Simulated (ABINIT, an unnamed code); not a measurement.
# CaS (Oldhamite): G0W0 with ABINIT, start to end, part 3 of 3

Aim: the G0W0 gap of CaS (Oldhamite) on PBE, step by step.

ABINIT 10.8.3; PBE and many-body steps on it, plane waves. Known limits of the many-body steps: not at the basis limit.

So far. Step 4 (Empty states on the mesh, 6×6×6 mesh, 850 bands): On this mesh the gap is 2.353 eV. Step 5 (Screening, 6×6×6 mesh, 348 bands, screening to 283 eV): Local fields lower ε∞ by 15 %.

The database entry behind the starting cell differs from later determinations by our own check (0.1 to 0.3 % short, probably kX units), so it need not match the best structure at ambient conditions.

## Step 6: Self-energy, 6×6×6 mesh, 348 bands, screening to 283 eV

The self-energy is evaluated for the states that the input lists, and the levels follow from it, in one-shot runs by the linearised quasiparticle equation.

This step: G0W0 on PBE, plane waves, norm-conserving pseudopotentials.

run.abi reads:

```
acell 3*1.0 Angstrom
rprim 
  -0.000000000000 2.843000000000 2.843000000000
  2.843000000000 0.000000000000 2.843000000000
  2.843000000000 2.843000000000 0.000000000000
ntypat 2
znucl 20 16
natom 2
typat 1 2
xred 
  0.000000000000 0.000000000000 0.000000000000
  0.500000000000 0.500000000000 0.500000000000
pp_dirpath "pseudos"
pseudos "Ca.upf, S.upf"
ecut 28
ngkpt 6 6 6
nshiftk 1
shiftk 0 0 0
kptopt 1
chksymbreak 0
istwfk *1
occopt 1
irdwfk 1
optdriver 4
nband 348
gwcalctyp 0
ecutsigx 28
symsigma 1
nkptgw 2
kptgw 
  0.0000000000 0.0000000000 0.0000000000
  0.5000000000 0.5000000000 0.0000000000
bdgw 
  6 11
  7 10
ecuteps 10.4
irdscr 1
ppmodel 1
indata_prefix "in"
outdata_prefix "out"
tmpdata_prefix "tmp"
```

Run with:

```
$ OMP_NUM_THREADS=1 mpirun -n 4 abinit run.abi > log
```

Numbers of over 12 decimals in the logs are rounded to 6 here.

The program printed:

```text
.Version 10.8.3 of ABINIT. v10.8.2 released Aug 2026.

 Symmetries : space group Fm -3 m (#225); Bravais cF (face-center cubic)
[... echo of the input left out ...]
== DATASET  1 ==================================================================
-   mpi_nproc: 4, omp_nthreads: 1 (-1 if OMP is not activated)

--- !DatasetInfo
iteration_state: {dtset: 1, }
dimensions: {natom: 2, nkpt: 16, mband: 348, nsppol: 1, nspinor: 1, nspden: 1, mpw: 2210, }
cutoff_energies: {ecut:  28.0, pawecutdg:  -1.0, }
electrons: {nelect:   1.60000000E+01, charge:   0.00000000E+00, occopt:   1.00000000E+00, tsmear:   1.00000000E-02, }

 SIGMA: Calculation of the GW corrections

 Based on a program developped by R.W. Godby, V. Olevano, G. Onida, and L. Reining.
 Incorporated in ABINIT by V. Olevano, G.-M. Rignanese, and M. Torrent.
.Using double precision arithmetic ; gwpc =  8

[... cell and pseudopotentials left out ...]
--------------------------------------------------------------------------------

 ==== K-mesh for the wavefunctions ====
 Number of points in the irreducible wedge :    16
[... list of points left out ...]
 Together with 48 symmetry operations and time-reversal symmetry
 yields   216 points in the full Brillouin Zone.

 ==== Q-mesh for screening function ====
 Number of points in the irreducible wedge :    16
[... list of points left out ...]
 Together with 48 symmetry operations and time-reversal symmetry
 yields   216 points in the full Brillouin Zone.

 vcoul_init : cutoff-mode = AUXILIARY_FUNCTION
 q-points for optical limit:   1
     1)      0.000010    0.000020    0.000030
 setmesh: FFT mesh size selected  =    40x   40x   40
          total number of points  =        64000

 Number of electrons calculated from density =   16.0000; Expected =   16.0000
 average of density, n =  0.051590
 r_s =    1.6664
 omega_plasma =   21.9097 [eV]

 === KS Band Gaps ===
  >>>> For spin  1
   Minimum direct gap =   3.1624 [eV], located at k-point      :   0.5000  0.5000  0.0000
   Fundamental gap    =   2.3533 [eV], Top of valence bands at :   0.0000  0.0000  0.0000
                                       Bottom of conduction at :   0.5000  0.5000  0.0000
 SIGMA fundamental parameters:
 PLASMON POLE MODEL  1
 number of plane-waves for SigmaX                 2133
 number of plane-waves for SigmaC and W            531
 number of plane-waves for wavefunctions          2133
 number of bands                                   348
 number of independent spin polarizations            1
 number of spinorial components                      1
 number of k-points in IBZ                          16
 number of q-points in IBZ                          16
 number of symmetry operations                      48
 number of k-points in BZ                          216
 number of q-points in BZ                          216
 number of frequencies for dSigma/dE                 9
 frequency step for dSigma/dE [eV]                0.25
 number of omega for Sigma on real axis              0
 max omega for Sigma on real axis  [eV]           0.00
 zcut for avoiding poles [eV]                     0.10

 EPSILON^-1 parameters (SCR file):
 dimension of the eps^-1 matrix on file            531
 dimension of the eps^-1 matrix used               531
 number of plane-waves for wavefunctions          2133
 number of bands                                   348
 number of q-points in IBZ                          16
 number of frequencies                               2
 number of real frequencies                          1
 number of imag frequencies                          1

 matrix elements of self-energy operator (all in [eV])

 Perturbative Calculation

--- !SelfEnergy_ee
iteration_state: {dtset: 1, }
kpoint     : [   0.000,    0.000,    0.000, ]
spin       : 1
KS_gap     :    4.163
QP_gap     :    6.572
Delta_QP_KS:    2.409
data: !SigmaeeData |
     Band     E0 <VxcDFT>   SigX SigC(E0)      Z dSigC/dE  Sig(E)    E-E0       E
        6   4.216 -13.121 -16.165   1.407   0.782  -0.279 -14.400  -1.279   2.937
        7   4.216 -13.121 -16.165   1.407   0.782  -0.279 -14.400  -1.279   2.937
        8   4.216 -13.121 -16.165   1.407   0.782  -0.279 -14.400  -1.279   2.937
        9   8.379 -12.202  -6.230  -4.574   0.808  -0.238 -11.073   1.130   9.508
       10   8.379 -12.202  -6.230  -4.574   0.808  -0.238 -11.073   1.130   9.508
       11   8.379 -12.202  -6.230  -4.574   0.808  -0.238 -11.073   1.130   9.508

--- !SelfEnergy_ee
iteration_state: {dtset: 1, }
kpoint     : [   0.500,    0.500,    0.000, ]
spin       : 1
KS_gap     :    3.162
QP_gap     :    5.196
Delta_QP_KS:    2.034
data: !SigmaeeData |
     Band     E0 <VxcDFT>   SigX SigC(E0)      Z dSigC/dE  Sig(E)    E-E0       E
        7   3.407 -12.647 -16.072   1.683   0.779  -0.283 -14.004  -1.358   2.049
        8   3.407 -12.647 -16.072   1.683   0.779  -0.283 -14.004  -1.358   2.049
        9   6.569 -10.205  -5.492  -3.887   0.818  -0.222  -9.529   0.676   7.245
       10   9.816 -15.060  -8.148  -4.913   0.800  -0.250 -13.461   1.598  11.414

== END DATASET(S) ==============================================================
================================================================================

 -outvars: echo values of variables after computation  --------
           etotal      0.0000000000E+00
            nband         348
             nkpt          16
          spgroup         225
 [... the other variables as echoed above ...]

 Calculation completed.
```

Numbers from this step:

```yaml
g0w0_gap_on_the_points_computed: 4.308 eV
starting_gap_on_the_mesh: 2.353 eV
k_of_the_valence_top: 0, 0, 0
k_of_the_conduction_bottom: 0.5, 0.5, 0
z_at_the_valence_top: 0.782
z_at_the_conduction_bottom: 0.818
least_direct_g0w0_gap_on_the_computed_points: 5.196 eV
```

The gap on the mesh goes from 2.35 eV to 4.31 eV, a correction of +1.95 eV.

Limits: finite bands, cutoff and mesh. v1 is the top filled band, c1 the lowest empty one. Levels before and after the correction, in eV, zero at the valence-band top of each column:

```csv
,conduction bottom,valence top
Kohn-Sham,2.35,0.00
G0W0,4.31,0.00
```

```csv
,level,energy (eV)
Kohn-Sham,Γ v3-v1,0.000
Kohn-Sham,Γ c1-c3,4.163
Kohn-Sham,(0.5 0.5 0) v2-v1,-0.809
Kohn-Sham,(0.5 0.5 0) c1,2.353
Kohn-Sham,(0.5 0.5 0) c2,5.600
G0W0,Γ v3-v1,0.000
G0W0,Γ c1-c3,6.571
G0W0,(0.5 0.5 0) v2-v1,-0.888
G0W0,(0.5 0.5 0) c1,4.308
G0W0,(0.5 0.5 0) c2,8.477
```

## Step 8: Outcome

- PBE gap: 2.35 eV, indirect
- G0W0 gap on the mesh: 4.31 eV
- GW settings: 6×6×6 mesh, 348 bands, screening to 283 eV, Godby-Needs plasmon pole
- known limits: not at the basis limit

G0W0 moves the gap on the mesh from 2.35 eV to 4.31 eV (+1.95 eV), with Z of 0.78 and 0.82 at the edges. Local fields lower the RPA ε∞ on this mesh from 5.54 to 4.70. Only 2 of the mesh's irreducible points were corrected, so a valley elsewhere could overtake. The dearest step here is «screening». Bands and cutoff are finite, so the gap is not at the basis limit. The miss can reach some tenths of an eV and take either sign; the mesh is an error of its own. In the G0W0 run levels were corrected at 2 k points alone, so a gap called «on the mesh» is the least over those, and an edge elsewhere would be missed.

[Paths, hosts, dates, memory and timing lines, banners, echoed tables and standing remarks are left out of the program output.]

[Logs are printed without paths, hosts, clocks, repeated set-up lines and the standing remarks that a program may print on its own settings, such as how far it seeks lower states.]

[Runs of the session that timed out or met a known fault of the program may be left out.]

[Hosts, paths, dates, database ids (printed as entryN), source tags and the programs' standing remarks are cut or masked in the printed files.]

[G0W0 gaps are taken among the corrected bands and points alone; a level outside them can change the order at an edge.]

[Where the unnamed code stands beside ABINIT at settings called matched, ABINIT's density can come from a denser mesh and the files from another edition; pairs whose starting gaps differed by over 0.03 eV were left out, so agreement reads better than it is.]
